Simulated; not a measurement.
# The complex Ba_Ca-F_O in CaO (Fm-3m) at charge +1, part 2 of 2

One charge state (+1) of a complex in CaO (Fm-3m), run in a cell of 54 host atoms with 1 Ca and 1 O taken out and 1 Ba and 1 F put in.

Plane-wave PAW DFT, r2SCAN; relaxation and single points of a defect supercell at fixed charge in a uniform background.

So far: Starting point; Relaxation, r2SCAN.

## Step 3: Single point on the relaxed structure

Level of this step: plane-wave PAW DFT, r2SCAN; single point of a charged defect supercell on the structure relaxed with r2SCAN; PAW set soft_1.

Defect states can disperse in a cell of this size, so the energy is taken again at a 2×2×2 shifted mesh, on the relaxed structure. This run also reports how far each state near the gap is spread.

The sampling is now a 2×2×2 shifted mesh.

Contents of qp1.point/input.yaml:

```yaml
crystal:
  checkpoint: "../qp1.relax.run"
  host: checkpoint
total_charge: 1
basis:
  ecutwfc: 500
  xc_grid: 2
hamiltonian:
  xc: r2scan
  pseudopotentials: { kind: paw, paw: { folder: soft_1 } }
kpoints:
  mp_grid: { grid: [2, 2, 2], shift: [0.5, 0.5, 0.5] }
scf:
  occupations: { method: fermi_dirac, width: 0.01 }
  max_iter: 80
output:
  forces: true
  eigenvalues: true
  charged_corrections:
    epsilon: 3.85
    static_epsilon: 16.67
    defect_position: [0.583333, 0.583333, 0.416667]
  eigenstates: { localisation: true }
  populations: true
  band_densities: [{ bands: [v1, v1] }, { bands: [c1, c1] }]
  write_density: true
  write_potential: true
  volumetric_format: npy
  elf: true
checkpoint:
  read: "../qp1.relax.run"
  write: "../qp1.point.run"
  compress: false
  write_wavefunctions: false
  write_every: 100000
```

Started as:

```bash
> dft run input.yaml --threads 4 --pin off --max-ram 15073MiB --backend cpu --events-out ev --progress --plain --runs-dir out
```

Numbers of over 12 decimals in the logs are rounded to 6 here.

Log:

```text
[...]
crystal.checkpoint: the structure is that of <dir>, a `relax` run, at its step 5: its result, under r2scan at a charge of 1 e; 54 atoms read, 0 with a starting moment; crystal.structure_sha256 for this input is
[...]
Crystal: 54 atoms, lattice volume = 744.345 Å³
Basis set: ecut = 500 eV, 18883 PW (Γ), exchange–correlation on 150×150×150 points (8 copies of the dense FFT grid, shifted against one another)
Bands: 270, of which v1, the nominal top of the filled ones, is band 216 counted from 1 (215 counted from 0)
Symmetry: 1 space group operations
[...]
k-points: 4 of 8 (time reversal used)
[...]
SCF iter   6: F=-69033.152807 eV  HF=-69033.152807 eV  |F-HF|=2.12e-9  |Δ(HF+E_count)|=   8.74e-8  Δρ=1.42e-6  dr2=1.17e-8  dr2_τ=1.99e-9  ethr=2.31e-11  ⟨swp⟩=21.5  Hψ=9570  notcnv=0
SCF 1 converged in 6 iterations: F = -69033.152807 eV  dr2 = 1.17e-8
[...]
SCF converged after 6 iterations
Free energy (F): -69033.152807 eV
[...]
Internal energy: -69033.152807 eV  (E = F + TS)
E sigma→0 (E₀):  -69033.152807 eV
Fermi energy:    9.855075 eV
[...]
--- Forces (eV/Å), atoms counted from 1 ---
  atom   1  Ca    -0.00424592    -0.00414738    -0.00151460
  atom   2  O      0.00031003     0.00148061     0.00041837
  [... 25 atoms left out ...]
  atom  28  F     -0.00080144    -0.00251766     0.01788425
  [... 3 atoms left out ...]
  atom  32  O     -0.00236806     0.00472592     0.00305573
  atom  33  Ca     0.00052093     0.01868189    -0.00447591
  atom  34  O     -0.00267008     0.00247170     0.00572990
  atom  35  Ca    -0.01721753    -0.00166596    -0.00609359
  [... 8 atoms left out ...]
  atom  44  O      0.00440981    -0.00184381     0.00418648
  atom  45  Ca     0.01744209     0.00043431    -0.00398804
  atom  46  O      0.00257431    -0.00293678     0.00725642
  atom  47  Ca    -0.00212276    -0.01724309    -0.00573798
  [... 3 atoms left out ...]
  atom  51  Ba    -0.00284210    -0.00169417    -0.01399371
  [... 3 atoms left out ...]
  max |Σ_I F_I| component: 6.07e-2 eV/Å
--- Charged-cell corrections in eV (Makov–Payne, q = +1.000 e, ε = 3.850 of the electrons, 16.670 with the ions) ---
[...]
E_corr1          = +0.595995  (monopole, q²α_M/2εL)
  F Makov-Payne    = n/a  (the rows are of the electrons' constant alone; dft place-levels tells what screens the charge)
[...]
--- Band table (eV) ---
[...]
[... further k-points left out ...]
--- Löwdin populations: 54 sites ---
  site symbol       q [e]
     0     Ca      8.3286
     1      O      7.3647
  [... 25 atoms left out ...]
    27      F      7.7687
  [... 3 atoms left out ...]
    31      O      7.3726
    32     Ca      8.3257
    33      O      7.3726
    34     Ca      8.3257
  [... 8 atoms left out ...]
    43      O      7.3725
    44     Ca      8.3257
    45      O      7.3726
    46     Ca      8.3257
  [... 3 atoms left out ...]
    50     Ba      8.1597
  [... 3 atoms left out ...]
  spilling = 0.018219 (of n_electrons = 432.000000)
--- Band densities, each state counted as filled ---
  window                                       electrons  max residual (eV)  cut levels
  bands: [v1, v1]                               2.000000             2.7e-9           0
  bands: [c1, c1]                               2.000000             1.3e-4           0
```

The job ended after 1.7 min (4 threads of Arm Neoverse V2, shared host; peak memory 4.8 GiB; 6.5 min of CPU time).

Under r2SCAN at a 2×2×2 shifted mesh the largest force component on this structure is 0.02 eV/Å.

From eigenstates.tsv, first k-point; energies on the run's zero. The participation number counts the atoms that a state is spread over, of 54; bands count from 0.

| spin | band | energy (eV) | occupation | participation | largest share on | share |
| --- | --- | --- | --- | --- | --- | --- |
| both | 210 | 7.334 | 2.00 | 23.7 | O48 | 0.07 |
| both | 211 | 7.454 | 2.00 | 24.6 | O54 | 0.07 |
| both | 212 | 7.563 | 2.00 | 23.6 | O20 | 0.07 |
| both | 213 | 7.585 | 2.00 | 26.0 | O54 | 0.06 |
| both | 214 | 7.659 | 2.00 | 9.0 | O44 | 0.16 |
| both | 215 | 7.692 | 2.00 | 8.9 | O32 | 0.16 |
| both | 216 | 12.219 | 0.00 | 40.3 | Ba51 | 0.07 |
| both | 217 | 12.277 | 0.00 | 38.4 | Ba51 | 0.08 |
| both | 218 | 12.312 | 0.00 | 41.5 | Ba51 | 0.07 |
| both | 219 | 12.747 | 0.00 | 42.4 | Ba51 | 0.04 |
| both | 220 | 12.764 | 0.00 | 43.1 | Ba51 | 0.05 |

Under r2SCAN at the first k-point of a 2×2×2 shifted mesh, the highest filled state is spread over 9 of 54 atoms, and the lowest empty one, 4.53 eV above it, is spread over 40 of 54 atoms.

Valence electrons by atom (Löwdin), nearest atoms first, with the excess over far atoms of the same element, which can also hold differences between inequivalent host sites (the log counts sites from 0):

| atom | distance from the centre (Å) | electrons | excess |
| --- | --- | --- | --- |
| Ba51 | 1.22 | 8.160 | - |
| F28 | 1.40 | 7.769 | - |
| Ca33 | 2.79 | 8.326 | -0.009 |
| Ca35 | 2.79 | 8.326 | -0.009 |
| Ca45 | 2.79 | 8.326 | -0.009 |
| Ca47 | 2.79 | 8.326 | -0.009 |
| O32 | 2.80 | 7.373 | 0.008 |
| O34 | 2.80 | 7.373 | 0.008 |

Smooth density of the highest filled band in the ac plane at fractional y = 0.583, through the centre.

Ten steps, logarithmic in the rise over the least value, from '_' (0.000 Å⁻³) to '@' (0.063 Å⁻³), each cell a mean:
```
______________________________________________............
____....______________________________........____________
__....::..____________________________..::----::..________
__..::--::..__________________________..::==++++--________
____..::::..____________________________..--++++==..______
________..________________________________::--==--..______
____________________________________________........______
________________________________________....______________
____________________________________________....__________
____________________________________..::--::........______
____________________________________..--++**++--..::..____
__..::::..______________________....::::++##%%%%==......__
____::----..____________________..--====--**@@@@%%==......
____..::::..______________________::++**++--**%%%%**::__..
..____......____________________..::==##%%##==++****--..__
________________________________..--++##%%%%##==::----..__
__________________________________..==++**####++::__....__
____________________________________..::--------::________
____________________________________..::==**##**==::..____
____________________________________..--++##@@@@%%++::..__
______....____________________________..--**%%@@@@**--..__
________________________________________..--++****==::____
______________________________________________......______
________________________________________..........::::....
```
Columns run along a (10.2 Å), rows up along c (10.2 Å).

Smooth density of the lowest empty band in the ac plane at fractional y = 0.583, through the centre.

Ten steps, logarithmic in the rise over the least value, from '_' (0.02 × 1e-2 Å⁻³) to '@' (1.79 × 1e-2 Å⁻³), each cell a mean:
```
##************************++++++++********++**++++++++++**
++==..==++********++++::..==++++******++==..::==++++++++++
==--....==++******++==--__..--++******++==::__::--==++++++
==--::::::==++******++--::::--==++******==--::::::--==++++
==--::::::::--==****++--::::::::--++****++--..::::..--==++
**==____::::..__==****--__..::..__::++##**::__..::..__--++
%%##==::::::::--++##%%**==========--==**##++--------::--**
%%%%##++==--====++##%%##**************######**++++====++**
**++++++========++++++==++##############**++++++++++++++++
++--__::======++====--..::**##%%%%%%##**++..::==++++****++
++--..__::--========--::::==**##%%%%%%##++--..::==++++**++
++==::..::::--==++==----::--++**%%@@%%%%**==------==++++**
**==::..::::::--++++==::::----==**%%@@%%##======--::--++**
##++....::::....++**++....--====--++%%%%##----====--..--**
%%##==--====--::==####++==++****##****####**++++++++==--**
######****++++++++############%%%%@@@@%%##########********
##++++****************++**##%%%%@@@@@@@@##**##%%%%%%######
**==..==++**********++--::**##%%%%@@@@@@%%==++##%%%%%%####
**++::..--++++****++++--..::++##%%%%%%%%##++--++##########
**++--..::--==++++++==----::--==**##%%##**++----++**######
**==::..::::::--++++==::::::::::--**####**==::::--==++**##
##==..__::::____==****--__..::::__--**##++::..::::::..==**
%%##==--------::--##%%##==::--------==**##==::----------**
%%%%##**++++++++++**%%%%##++====++++**######**++======++##
```
Columns run along a (10.2 Å), rows up along c (10.2 Å).

Electrostatic potential energy in the ac plane at fractional y = 0.583, through the centre. With pseudopotentials it is smooth inside the atoms' cores, unlike the true potential.

Ten even steps from '0' (-16 eV) to '9' (12 eV), each cell a mean:
```
53368999875347899986335799998
87778999998778999998877899999
99999999999999999999999999999
99988999999998999999998899999
89986898778997699877898679987
46898898645789899754579989975
01589998621379999841037999973
00268999741257999862015899985
53468999976567899987445799998
88788999998878899999888899999
99999999999999999999999999999
99988999999998998888999999999
89986899888998888766789999987
46898898656789987521258999975
01489998522478998510005899973
10168999730157898730001689985
53368999864457899863101589998
88788999988778999987655789999
99999999999999999999988899999
99988999999997899999999999999
89986899878997689888899899987
46898998645799999865689999975
01589998610268999741147999973
00268999730037999862015899985
```
Columns run along a (10.2 Å; values clipped at the 3rd and 97th percentile), rows up along c (10.2 Å).

From the caveats of place-levels on the r2SCAN run of this state at a 2×2×2 shifted mesh, each cut to its opening words:

- charge +1: how wide its charge is, is not read beside other atoms or cores, and a band state would take no correction
- charge +1: its alignment with the host at atomic sites is doubtful: the cell is too small to show whether the defect's potential has decayed: take a larger one
- charge +1: the far atoms show a dipole or second moment of the defect's charge, for which the correction takes or leaves out 1.054 eV: further moments aren't read, and [...]

## Step 4: Outcome

```
charge                                                                 : +1
total moment                                                           : none, the run has no spin polarisation
energy gained in the first finished relaxation of this state as set up : 2.02 eV, from the randomly displaced start
largest displacement from the ideal sites                              : 0.20 Å
atoms nearest to the centre                                            : Ba 1.22, F 1.40, Ca 2.79, Ca 2.79, Ca 2.79, Ca 2.79, O 2.80, O 2.80, O 2.81, O 2.81 Å
highest filled state at the first k-point                              : spread over 9 of 54 atoms
lowest empty state at the first k-point                                : 4.53 eV above it, spread over 40 of 54 atoms
```

In words: At charge +1 the cell relaxes by 2.02 eV from its start (a figure that depends in part on that start) in its first finished relaxation; after the last one (r2SCAN) atoms stand up to 0.20 Å from the ideal sites; at the first k-point the highest filled state is spread over 9 of 54 atoms and the lowest empty one lies 4.53 eV above it. place-levels (r2SCAN) holds charge +1 at 0 μB, and puts (+2/+1) at 0.00 eV (with band filling) and (+1/0) at 4.20 eV above the valence top, with a gap of 4.20 eV. The energy fell by 2.022 eV from the randomly displaced start; against the sites as typed, F28 ends farthest off, by 0.20 Å, once the mean shift is taken out. Against a neutral run at the same places, place-levels reads the difference in charge as wide (2.86 Å where it is widest against the cell, wide from 1.44 Å); the carrier so read can be that of either run. What this leaves open: r2SCAN makes the gap too small and tends to spread out bound carriers; spin–orbit coupling, which can matter with heavy atoms, is left out.

[Logs are printed without paths, hosts, clocks, repeated set-up lines and the standing remarks that a program may print on its own settings, such as how far it seeks lower states.]

[Hosts, paths, dates, database ids (printed as entryN), source tags and the programs' standing remarks are cut or masked in the printed files.]

[A defect's name tells the site on which it was built; relaxed atoms can leave that site.]

[For some hosts the program warned that the k-mesh of the response run may be too coarse for force constants and the static dielectric constant; such warnings are not shown here.]
